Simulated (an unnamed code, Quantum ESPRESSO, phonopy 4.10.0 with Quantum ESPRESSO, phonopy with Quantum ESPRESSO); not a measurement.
# Sn (I4_1/amd): what a setting does to phonons from forces

Aim: how the phonons of Sn (I4_1/amd) from displaced cells move with one setting.

Method: DFT LDA, scalar-relativistic, plane waves, PseudoDojo norm-conserving pseudopotentials (first level), in Quantum ESPRESSO 7.5.

This is a report of a sequence of runs, with most program output left out.

## 1. The starting structure

The structure is tetragonal, space group I4_1/amd (No. 141). Conventional cell: a = 5.880 Å, b = 5.880 Å, c = 3.199 Å, α = 90.00°, β = 90.00°, γ = 90.00°. Nearest to Sn lie 6 Sn at 3.05 to 3.20 Å.

Structure file:

```cif
data_structure
_symmetry_space_group_name_H-M 'I4_1/amd:1'
_symmetry_Int_Tables_number 141
_cell_length_a 5.8803
_cell_length_b 5.8803
_cell_length_c 3.1986
_cell_angle_alpha 90.000
_cell_angle_beta 90.000
_cell_angle_gamma 90.000
_cell_volume 110.60
loop_
_atom_site_label
_atom_site_type_symbol
_atom_site_symmetry_multiplicity
_atom_site_Wyckoff_symbol
_atom_site_fract_x
_atom_site_fract_y
_atom_site_fract_z
_atom_site_occupancy
Sn1 Sn 4 a 0.00000 0.50000 0.25000 1
```

## 2. A first look

A cheap run with smearing and empty bands tells whether the crystal has a gap, which sets the smearing width and the k meshes later on.

This step: DFT LDA, scalar-relativistic, plane waves, PAW; PAW set soft_1 (unnamed code).

input.yaml reads:

```yaml
crystal:
  lattice:
    - [-2.9401404553, 2.9401404553, 1.5993019889]
    - [2.9401404553, -2.9401404553, 1.5993019889]
    - [2.9401404553, 2.9401404553, -1.5993019889]
  atoms:
    - { symbol: Sn, position: [0.75, 0.25, 0.5] }
    - { symbol: Sn, position: [0.0, 0.0, 0.0] }
kpoints:
  mp_grid: { grid: [6, 6, 6] }
hamiltonian:
  xc: lda
  pseudopotentials: { kind: paw, paw: { folder: soft_1 }, xc_functional: pbe }
scf:
  occupations: { method: gaussian, width: 0.1 }
output:
  forces: true
  stress: true
  eigenvalues: true
```

The run is started by

```
$ dft run input.yaml --threads 4 --pin off --max-ram 9216MiB --backend cpu --events-out ev --progress --plain --runs-dir out
```

The job ended after 0.65 s (4 threads of Arm Neoverse V1, shared host; peak memory 0.29 GiB).

Numbers from this step:

```
pressure          : -2.879 GPa
volume per atom   : 27.65 Å³
gap on the k-mesh : 0 eV
```

No gap opens on this mesh, so smearing is kept; the start stands at -2.9 GPa.

## 3. Relaxing the cell, Quantum ESPRESSO LDA

A level has its own equilibrium cell, which is sought here. Plane waves with PseudoDojo NC potentials: the basis doesn't move with the atoms and converges with the cutoff.

This step: DFT LDA, scalar-relativistic, plane waves, PseudoDojo norm-conserving pseudopotentials (Quantum ESPRESSO 7.5).

relax.py reads:

```python
import os
import numpy as np
from ase.io import read, write
from ase.calculators.espresso import Espresso, EspressoProfile
from ase.constraints import FixSymmetry
from ase.optimize import BFGS
from ase.filters import FrechetCellFilter

def calculator(label):
    return Espresso(profile=EspressoProfile(command='mpirun -n 4 pw.x -nk 4', pseudo_dir=os.path.abspath('pseudo')), directory=label,
                    pseudopotentials={'Sn': 'Sn.upf'}, kpts=(14, 14, 14),
                    input_data=dict(ecutwfc=75.0, ecutrho=300.0, occupations='smearing', smearing='fd', degauss=0.00735, conv_thr=1e-10,
                                    mixing_beta=0.7, electron_maxstep=200, tprnfor=True, tstress=True))

atoms = read('POSCAR')
atoms.set_constraint(FixSymmetry(atoms, symprec=1e-3))
atoms.calc = calculator('relax')
opt = BFGS(FrechetCellFilter(atoms), trajectory='relax.traj')
if not opt.run(fmax=0.002, steps=80):
    raise RuntimeError('relaxation not converged')
print('cell', atoms.cell.cellpar().round(4), 'volume per atom', round(atoms.get_volume() / len(atoms), 4))
```

POSCAR reads:

```
Sn
 1.0000000000000000
    -2.9401404552999999    2.9401404552999999    1.5993019889000000
     2.9401404552999999   -2.9401404552999999    1.5993019889000000
     2.9401404552999999    2.9401404552999999   -1.5993019889000000
 Sn 
   2
Direct
  0.7500000000000000  0.2500000000000001  0.5000000000000000
 -0.0000000000000000  0.0000000000000000  0.0000000000000000
```

The run is started by

```
$ python relax.py
```

Hardware: 4 MPI ranks.

The run was cut off at its time limit.

No relaxed cell came of it, so the runs below take the starting cell.

## 4. Forces on displaced atoms, k mesh 5×5×5

At the zone centre all cells move alike, so single atoms of the unit cell are moved, by 0.02 Å along the few directions that symmetry leaves unlike. No relaxation ended before, so this is the starting cell.

forces.py reads:

```python
import os
import numpy as np
from ase.io import read, write
from ase.calculators.espresso import Espresso, EspressoProfile
from glob import glob

def calculator(label):
    return Espresso(profile=EspressoProfile(command='mpirun -n 4 pw.x -nk 4', pseudo_dir=os.path.abspath('pseudo')), directory=label,
                    pseudopotentials={'Sn': 'Sn.upf'}, kpts=(5, 5, 5),
                    input_data=dict(ecutwfc=64.0, ecutrho=256.0, occupations='smearing', smearing='fd', degauss=0.00735, conv_thr=1e-10,
                                    mixing_beta=0.7, electron_maxstep=200, tprnfor=True, tstress=False))

forces = []
for name in sorted(glob('POSCAR-*')):
    atoms = read(name, format='vasp')
    atoms.calc = calculator(name.replace('POSCAR', 'disp'))
    forces.append(atoms.get_forces())
    print(name, 'energy', round(atoms.get_potential_energy(), 6), 'eV  largest force', round(float(abs(forces[-1]).max()), 5), 'eV/A', flush=True)
np.save('forces.npy', np.array(forces))
```

POSCAR is that of step 3.

displace.py reads:

```python
import phonopy
from phonopy.interface.calculator import read_crystal_structure, write_supercells_with_displacements

cell, info = read_crystal_structure('POSCAR', interface_mode='vasp')
ph = phonopy.Phonopy(cell, supercell_matrix=[1, 1, 1], primitive_matrix='P')
ph.generate_displacements(distance=0.02)
write_supercells_with_displacements('vasp', ph.supercell, ph.supercells_with_displacements)
ph.save('phonopy_disp.yaml')
print(len(ph.supercells_with_displacements), 'displaced supercells of', len(ph.supercell), 'atoms')
```

The run is started by

```
$ python displace.py
$ python forces.py
```

The largest force component is 0.035 eV/Å.

## 5. From forces to phonons, k mesh 5×5×5

Forces over shifts give the constants, symmetry fills in the rest, and the drift of the forces is removed so that the acoustic modes vanish at Γ.

phonons.py reads:

```python
import numpy as np
import phonopy

ph = phonopy.load('phonopy_disp.yaml', produce_fc=False, is_nac=False)
f = np.load('forces.npy')
ph.forces = f - f.mean(axis=1, keepdims=True)
ph.produce_force_constants()
ph.symmetrize_force_constants()
ph.run_qpoints([[0, 0, 0]])
print('THz', np.round(ph.qpoints.frequencies[0], 3))
ph.set_irreps([0, 0, 0], degeneracy_tolerance=0.05)
ph.show_irreps()
```

The run is started by

```
$ python phonons.py
```

Worked out from the results:

```yaml
highest_optical_zone_centre_mode_no_lo_to_term: 110.0 cm⁻¹
lowest_optical_zone_centre_mode: 52.05 cm⁻¹
```

No LO-TO term; unit eigenvectors of the mass-weighted matrix. Modes at Γ:

| mode | frequency (cm⁻¹) |
| --- | --- |
| 1 | 0.0 |
| 2 | 0.0 |
| 3 | 0.0 |
| 4 | 52.0 |
| 5 | 110.0 |
| 6 | 110.0 |

Displacements in mode 4 (52.0 cm⁻¹), the largest set to 1:
```
Sn1  0.00  0.00  1.00
Sn2  0.00  0.00 -1.00
```

Displacements in mode 6 (110.0 cm⁻¹), the largest set to 1:
```
Sn1  0.00  1.00  0.00
Sn2  0.00 -1.00  0.00
```

The lowest optical mode at Γ lies at 52 cm⁻¹.

## 6. Displaced cells, k mesh 7×7×7

Forces are sums over the zone, so the k mesh is scanned at a fixed cell. No relaxation ended before, so this is the starting cell.

forces.py, as its differences from that of step 4:

```diff
@@ -8,3 +8,3 @@
     return Espresso(profile=EspressoProfile(command='mpirun -n 4 pw.x -nk 4', pseudo_dir=os.path.abspath('pseudo')), directory=label,
-                    pseudopotentials={'Sn': 'Sn.upf'}, kpts=(5, 5, 5),
+                    pseudopotentials={'Sn': 'Sn.upf'}, kpts=(7, 7, 7),
                     input_data=dict(ecutwfc=64.0, ecutrho=256.0, occupations='smearing', smearing='fd', degauss=0.00735, conv_thr=1e-10,
```

POSCAR is that of step 4.

displace.py is that of step 4.

The run is started by

```
$ python displace.py
$ python forces.py
```

Hardware: 4 MPI ranks.

The largest force component is 0.037 eV/Å.

## 7. From forces to phonons, k mesh 7×7×7

phonons.py is that of step 5.

The run is started by

```
$ python phonons.py
```

The highest optical mode goes from 110.0 cm⁻¹ in the first run to 112.8 cm⁻¹ in the same cell.

## 8. Side by side: Quantum ESPRESSO LDA PseudoDojo 64, k 5x5x5 and Quantum ESPRESSO LDA PseudoDojo 64, k 7x7x7

Modes are matched by rank at each shared wavevector, so modes of unlike symmetry can be paired where their order differs.

Worked out from the results:

* root-mean-square difference: 10.58 cm⁻¹
* largest difference: 17.89 cm⁻¹

Mode numbers are those of the first run; the acoustic modes at Γ are left out. Frequencies side by side, by row:

| q (reciprocal lattice) | mode | Quantum ESPRESSO LDA PseudoDojo 64, k 5x5x5 (cm⁻¹) | Quantum ESPRESSO LDA PseudoDojo 64, k 7x7x7 (cm⁻¹) |
| --- | --- | --- | --- |
| 0 0 0 | 4 | 52.05 | 34.16 |
| 0 0 0 | 5 | 110 | 112.8 |
| 0 0 0 | 6 | 110 | 112.8 |

The largest difference on the solved modes is 17.9 cm⁻¹, 16 % of the first level's highest frequency, between 52 and 34 cm⁻¹ as paired by rank.

## 9. Displaced cells, k mesh 10×10×10

No relaxation ended before, so this is the starting cell.

forces.py, as its differences from that of step 6:

```diff
@@ -8,3 +8,3 @@
     return Espresso(profile=EspressoProfile(command='mpirun -n 4 pw.x -nk 4', pseudo_dir=os.path.abspath('pseudo')), directory=label,
-                    pseudopotentials={'Sn': 'Sn.upf'}, kpts=(7, 7, 7),
+                    pseudopotentials={'Sn': 'Sn.upf'}, kpts=(10, 10, 10),
                     input_data=dict(ecutwfc=64.0, ecutrho=256.0, occupations='smearing', smearing='fd', degauss=0.00735, conv_thr=1e-10,
```

POSCAR is that of step 6.

displace.py is that of step 6.

The run is started by

```
$ python displace.py
$ python forces.py
```

Hardware: 4 MPI ranks.

The largest force component is 0.041 eV/Å.

## 10. Force constants by phonopy, k mesh 10×10×10

phonons.py is that of step 7.

The run is started by

```
$ python phonons.py
```

The highest optical mode goes from 110 cm⁻¹ in the first run to 118 cm⁻¹ in the same cell.

## 11. The two compared: Quantum ESPRESSO LDA PseudoDojo 64, k 5x5x5 and Quantum ESPRESSO LDA PseudoDojo 64, k 10x10x10

Modes are paired by rank here, not by symmetry.

Worked out from the results:

```
root-mean-square difference : 8.11 cm⁻¹
largest difference          : 8.14 cm⁻¹
```

Mode numbers are those of the first run; the acoustic modes at Γ are left out. Frequencies side by side, by row:

| q (reciprocal lattice) | mode | Quantum ESPRESSO LDA PseudoDojo 64, k 5x5x5 (cm⁻¹) | Quantum ESPRESSO LDA PseudoDojo 64, k 10x10x10 (cm⁻¹) |
| --- | --- | --- | --- |
| 0 0 0 | 4 | 52.05 | 43.99 |
| 0 0 0 | 5 | 110 | 118.2 |
| 0 0 0 | 6 | 110 | 118.2 |

The largest difference on the solved modes is 8.1 cm⁻¹, 7.4 % of the first level's highest frequency, between 110 and 118 cm⁻¹ as paired by rank.

## 12. Forces on displaced atoms, k mesh 14×14×14

forces.py, as its differences from that of step 9:

```diff
@@ -8,3 +8,3 @@
     return Espresso(profile=EspressoProfile(command='mpirun -n 4 pw.x -nk 4', pseudo_dir=os.path.abspath('pseudo')), directory=label,
-                    pseudopotentials={'Sn': 'Sn.upf'}, kpts=(10, 10, 10),
+                    pseudopotentials={'Sn': 'Sn.upf'}, kpts=(14, 14, 14),
                     input_data=dict(ecutwfc=64.0, ecutrho=256.0, occupations='smearing', smearing='fd', degauss=0.00735, conv_thr=1e-10,
```

POSCAR is that of step 9.

displace.py is that of step 9.

The run is started by

```
$ python displace.py
$ python forces.py
```

The largest force component is 0.040 eV/Å.

## 13. Force constants by phonopy, k mesh 14×14×14

phonons.py is that of step 10.

The run is started by

```
$ python phonons.py
```

The highest optical mode goes from 110 cm⁻¹ in the first run to 117 cm⁻¹ in the same cell.

## 14. The two compared: Quantum ESPRESSO LDA PseudoDojo 64, k 5x5x5 and Quantum ESPRESSO LDA PseudoDojo 64, k 14x14x14

Worked out from the results:

| Property | Result |
| --- | --- |
| root-mean-square difference | 8.06 cm⁻¹ |
| largest difference | 9.73 cm⁻¹ |

Mode numbers are those of the first run; the acoustic modes at Γ are left out. Frequencies side by side, by row:

| q (reciprocal lattice) | mode | Quantum ESPRESSO LDA PseudoDojo 64, k 5x5x5 (cm⁻¹) | Quantum ESPRESSO LDA PseudoDojo 64, k 14x14x14 (cm⁻¹) |
| --- | --- | --- | --- |
| 0 0 0 | 4 | 52.05 | 42.32 |
| 0 0 0 | 5 | 110 | 117.1 |
| 0 0 0 | 6 | 110 | 117.1 |

The largest difference on the solved modes is 9.7 cm⁻¹, 8.8 % of the first level's highest frequency, between 52 and 42 cm⁻¹ as paired by rank.

## 15. The ladder

Results are set side by side.

Optical modes at the zone centre, no LO-TO term. Levels:

| level | volume (Å³/atom) | highest (cm⁻¹) | median (cm⁻¹) | lowest optical (cm⁻¹) | imaginary modes |
| --- | --- | --- | --- | --- | --- |
| Quantum ESPRESSO LDA PseudoDojo 64, k 5x5x5 | 27.65 | 110 | 110 | 52 | 0 |
| Quantum ESPRESSO LDA PseudoDojo 64, k 7x7x7 | 27.65 | 112.8 | 112.8 | 34.2 | 0 |
| Quantum ESPRESSO LDA PseudoDojo 64, k 10x10x10 | 27.65 | 118.2 | 118.2 | 44 | 0 |
| Quantum ESPRESSO LDA PseudoDojo 64, k 14x14x14 | 27.65 | 117.1 | 117.1 | 42.3 | 0 |

The highest mode spans 110.0 to 118.2 cm⁻¹ over the rows.

## 16. Outcome

```yaml
highest_and_lowest_optical_mode_quantum_espresso_lda_pseudodojo_64_k_5x5x5: 110 and 52 cm⁻¹
highest_and_lowest_optical_mode_quantum_espresso_lda_pseudodojo_64_k_7x7x7: 113 and 34 cm⁻¹
highest_and_lowest_optical_mode_quantum_espresso_lda_pseudodojo_64_k_10x10x10: 118 and 44 cm⁻¹
highest_and_lowest_optical_mode_quantum_espresso_lda_pseudodojo_64_k_14x14x14: 117 and 42 cm⁻¹
highest_optical_zone_centre_mode_no_lo_to_term_first_level: 110.0 cm⁻¹
```

In words: No other member stays within 1 cm⁻¹ of the first run. With Quantum ESPRESSO LDA the optical modes of Sn at the zone centre run from 52 to 110 cm⁻¹, so it is stable at Γ. No row of the table has an imaginary mode at the zone centre; other wavevectors were not solved. Against the first run, k 10x10x10 comes nearest (8.1 cm⁻¹ at most) and k 7x7x7 is farthest (17.9 cm⁻¹). The first run is the reference of this series, not a converged limit; all members share the starting cell, since no relaxation ended. These are harmonic frequencies in the cell as listed, which was not relaxed: anharmonic shifts and linewidths are left out, and soft modes can hang on that cell. In a metal the frequencies hang on the k mesh and the smearing, most of all near Kohn anomalies. The unnamed code's run uses PAW files made for PBE under another functional. The structure comes from a database and need not be the phase that is stable at ambient conditions.

[Host names and launcher messages were left out of these logs when they were recorded.]

[Logs are printed without paths, hosts, clocks, repeated set-up lines and the standing remarks that a program may print on its own settings, such as how far it seeks lower states.]

[Hosts, paths, dates, database ids (printed as entryN), source tags and the programs' standing remarks are cut or masked in the printed files.]
